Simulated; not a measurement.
# Preparing GaAs (F-43m) as a host crystal, part 2 of 2

Before any defect goes in: GaAs (F-43m) at rest, and how it screens a charge.

Plane-wave PAW DFT, PBEsol; relaxation of the host's cell and atoms; PAW set soft_1 (the session's first sound run).

So far, mean electronic dielectric tensor: step 3 (dielectric tensors of the host) 14.3.

### Step 5. Defect free supercell at the zone centre

Level of this step: plane-wave PAW DFT, PBEsol; single point of the defect-free host, a test of the k-point sampling; PAW set soft_1.

The supercell is run at the zone centre, to see how far that sampling misses the dense mesh.

System of this step: GaAs (F-43m). The cell holds 64 atoms: 32 Ga and 32 As. Its edges and angles: a = 11.320 Å, b = 11.320 Å, c = 11.320 Å, α = 90.0°, β = 90.0°, γ = 90.0°.

Input file pristine.sampling_gamma/input.yaml:

```yaml
crystal:
  lattice:
    - [11.32, 0.0, 0.0]
    - [0.0, 0.0, -11.32]
    - [0.0, 11.32, 0.0]
  atoms:
    - { symbol: Ga, position: [0.0, 0.0, 0.0] }
    - { symbol: Ga, position: [0.0, 0.25, 0.25] }
    - { symbol: Ga, position: [0.25, 0.0, 0.25] }
    - { symbol: Ga, position: [0.25, 0.25, 0.0] }
    - { symbol: As, position: [0.125, 0.125, 0.375] }
    - { symbol: As, position: [0.125, 0.375, 0.125] }
    - { symbol: As, position: [0.375, 0.125, 0.125] }
    - { symbol: As, position: [0.375, 0.375, 0.375] }
    - { symbol: Ga, position: [0.0, 0.0, 0.5] }
    - { symbol: Ga, position: [0.0, 0.25, 0.75] }
    - { symbol: Ga, position: [0.25, 0.0, 0.75] }
    - { symbol: Ga, position: [0.25, 0.25, 0.5] }
    - { symbol: As, position: [0.125, 0.125, 0.875] }
    - { symbol: As, position: [0.125, 0.375, 0.625] }
    - { symbol: As, position: [0.375, 0.125, 0.625] }
    - { symbol: As, position: [0.375, 0.375, 0.875] }
    - { symbol: Ga, position: [0.0, 0.5, 0.0] }
    - { symbol: Ga, position: [0.0, 0.75, 0.25] }
    - { symbol: Ga, position: [0.25, 0.5, 0.25] }
    - { symbol: Ga, position: [0.25, 0.75, 0.0] }
    - { symbol: As, position: [0.125, 0.625, 0.375] }
    - { symbol: As, position: [0.125, 0.875, 0.125] }
    - { symbol: As, position: [0.375, 0.625, 0.125] }
    - { symbol: As, position: [0.375, 0.875, 0.375] }
    - { symbol: Ga, position: [0.0, 0.5, 0.5] }
    - { symbol: Ga, position: [0.0, 0.75, 0.75] }
    - { symbol: Ga, position: [0.25, 0.5, 0.75] }
    - { symbol: Ga, position: [0.25, 0.75, 0.5] }
    - { symbol: As, position: [0.125, 0.625, 0.875] }
    - { symbol: As, position: [0.125, 0.875, 0.625] }
    - { symbol: As, position: [0.375, 0.625, 0.625] }
    - { symbol: As, position: [0.375, 0.875, 0.875] }
    - { symbol: Ga, position: [0.5, 0.0, 0.0] }
    - { symbol: Ga, position: [0.5, 0.25, 0.25] }
    - { symbol: Ga, position: [0.75, 0.0, 0.25] }
    - { symbol: Ga, position: [0.75, 0.25, 0.0] }
    - { symbol: As, position: [0.625, 0.125, 0.375] }
    - { symbol: As, position: [0.625, 0.375, 0.125] }
    - { symbol: As, position: [0.875, 0.125, 0.125] }
    - { symbol: As, position: [0.875, 0.375, 0.375] }
    - { symbol: Ga, position: [0.5, 0.0, 0.5] }
    - { symbol: Ga, position: [0.5, 0.25, 0.75] }
    - { symbol: Ga, position: [0.75, 0.0, 0.75] }
    - { symbol: Ga, position: [0.75, 0.25, 0.5] }
    - { symbol: As, position: [0.625, 0.125, 0.875] }
    - { symbol: As, position: [0.625, 0.375, 0.625] }
    - { symbol: As, position: [0.875, 0.125, 0.625] }
    - { symbol: As, position: [0.875, 0.375, 0.875] }
    - { symbol: Ga, position: [0.5, 0.5, 0.0] }
    - { symbol: Ga, position: [0.5, 0.75, 0.25] }
    - { symbol: Ga, position: [0.75, 0.5, 0.25] }
    - { symbol: Ga, position: [0.75, 0.75, 0.0] }
    - { symbol: As, position: [0.625, 0.625, 0.375] }
    - { symbol: As, position: [0.625, 0.875, 0.125] }
    - { symbol: As, position: [0.875, 0.625, 0.125] }
    - { symbol: As, position: [0.875, 0.875, 0.375] }
    - { symbol: Ga, position: [0.5, 0.5, 0.5] }
    - { symbol: Ga, position: [0.5, 0.75, 0.75] }
    - { symbol: Ga, position: [0.75, 0.5, 0.75] }
    - { symbol: Ga, position: [0.75, 0.75, 0.5] }
    - { symbol: As, position: [0.625, 0.625, 0.875] }
    - { symbol: As, position: [0.625, 0.875, 0.625] }
    - { symbol: As, position: [0.875, 0.625, 0.625] }
    - { symbol: As, position: [0.875, 0.875, 0.875] }
basis:
  ecutwfc: 420
  xc_grid: 2
hamiltonian:
  xc: pbesol
  pseudopotentials: { kind: paw, paw: { folder: soft_1 }, xc_functional: pbe }
kpoints:
  mp_grid: { grid: [1, 1, 1] }
scf:
  occupations: { method: fermi_dirac, width: 0.01 }
  max_iter: 100
  lower_state_search: "off"
checkpoint:
  write: "../pristine.sampling_gamma.run"
  compress: false
  write_wavefunctions: false
  write_every: 100000
```

Run with:

```console
dft run input.yaml --threads 32 --pin off --max-ram 84787MiB --backend cuda --events-out ev --progress --plain --runs-dir out --max-vram 78GiB
```

Numbers of over 12 decimals in the logs are rounded to 6 here.

The program printed:

```text
[...]
GPU FFT provider: cuFFT
GPU libraries: cuBLAS 13.8.1, cuFFT 12.4.0, cuSOLVER 12.3.2
[...]
Crystal: 64 atoms, lattice volume = 1450.572 Å³
Basis set: ecut = 420 eV, 28353 PW (Γ), exchange–correlation on 160×160×160 points (8 copies of the dense FFT grid, shifted against one another)
Bands: 512, of which v1, the nominal top of the filled ones, is band 448 counted from 1 (447 counted from 0)
Symmetry: 768 space group operations
[...]
k-points: 1
[...]
GPU buffer pool allocated for 512000 grid points (all kernels)
[...]
SCF iter   1: F=—  HF=-273817.276348 eV  |Δ(HF+E_count)|=         —  Δρ=4.50e-2  dr2=1.67e1  Hψ=1614
[...]
SCF iter  10: F=-273813.273010 eV  HF=-273813.273010 eV  |Δ(HF+E_count)|=   3.16e-7  Δρ=5.89e-7  dr2=6.97e-9  Hψ=1337
SCF 1 converged in 10 iterations: F = -273813.273010 eV  dr2 = 6.97e-9
[...]
SCF converged after 10 iterations
Free energy (F): -273813.273010 eV
[...]
Internal energy: -273813.273010 eV  (E = F + TS)
E sigma→0 (E₀):  -273813.273010 eV
Fermi energy:    8.007847 eV
[...]
```

Run time: 1.2 s. Hardware: 1 × NVIDIA GB200 with 32 threads of Arm Neoverse V2, shared host; peak memory 1.1 GiB.

### Step 6. Defect free supercell at the quarter point

The supercell is run at one point off the zone centre, to see how far that sampling misses the dense mesh.

pristine.sampling_quarter/input.yaml, as its differences from pristine.sampling_gamma/input.yaml of step 5:

```diff
@@ -77,3 +77,3 @@
 kpoints:
-  mp_grid: { grid: [1, 1, 1] }
+  mp_grid: { grid: [1, 1, 1], shift: [0.25, 0.25, 0.25] }
 scf:
@@ -83,3 +83,3 @@
 checkpoint:
-  write: "../pristine.sampling_gamma.run"
+  write: "../pristine.sampling_quarter.run"
   compress: false
```

The program printed:

```text
[...]
GPU FFT provider: cuFFT
GPU libraries: cuBLAS 13.8.1, cuFFT 12.4.0, cuSOLVER 12.3.2
[...]
Crystal: 64 atoms, lattice volume = 1450.572 Å³
Basis set: ecut = 420 eV, 28353 PW (Γ), exchange–correlation on 160×160×160 points (8 copies of the dense FFT grid, shifted against one another)
Bands: 512, of which v1, the nominal top of the filled ones, is band 448 counted from 1 (447 counted from 0)
Symmetry: 192 space group operations
k-points: 1
[...]
GPU buffer pool allocated for 512000 grid points (all kernels)
[...]
SCF iter   1: F=—  HF=-273823.375423 eV  |Δ(HF+E_count)|=         —  Δρ=4.28e-2  dr2=1.49e1  Hψ=1716
[...]
SCF iter   9: F=-273819.729911 eV  HF=-273819.729911 eV  |Δ(HF+E_count)|=   2.43e-6  Δρ=1.50e-6  dr2=3.51e-8  Hψ=1700
SCF 1 converged in 9 iterations: F = -273819.729911 eV  dr2 = 3.51e-8
[...]
SCF converged after 9 iterations
Free energy (F): -273819.729911 eV
[...]
Internal energy: -273819.729911 eV  (E = F + TS)
E sigma→0 (E₀):  -273819.729911 eV
Fermi energy:    8.151486 eV
[...]
```

Wall time 2 s (1 × NVIDIA GB200 with 32 threads); peak memory 1.3 GiB; 3.6 s of CPU time.

### Step 7. Outcome

| Quantity | Value |
| --- | --- |
| primitive cell vectors, lengths | 4.002, 4.002, 4.002 Å |
| electronic dielectric constant | 14.26 |
| static dielectric constant | 16.21 |
| gap on the k-mesh of the response run (PBEsol) | 0.42 eV |
| energy an atom at the zone centre alone less that on the dense mesh | 0.102 eV |
| energy an atom at one point at (¼, ¼, ¼) less that on the dense mesh | 0.001 eV |

**Reading.** The k-mesh can miss the band edges, so this gap is an upper bound at this level. All at zero temperature.

[Logs are printed without paths, hosts, clocks, repeated set-up lines and the standing remarks that a program may print on its own settings, such as how far it seeks lower states.]

[Hosts, paths, dates, database ids (printed as entryN), source tags and the programs' standing remarks are cut or masked in the printed files.]

[Runs of the host that timed out are not shown.]

[For some hosts the program warned that the k-mesh of the response run may be too coarse for force constants and the static dielectric constant; such warnings are not always shown.]

[The program warned that the k-mesh of a response run behind this text may be too coarse: force constants, and the static dielectric constant and all else formed from them, are not shown converged.]
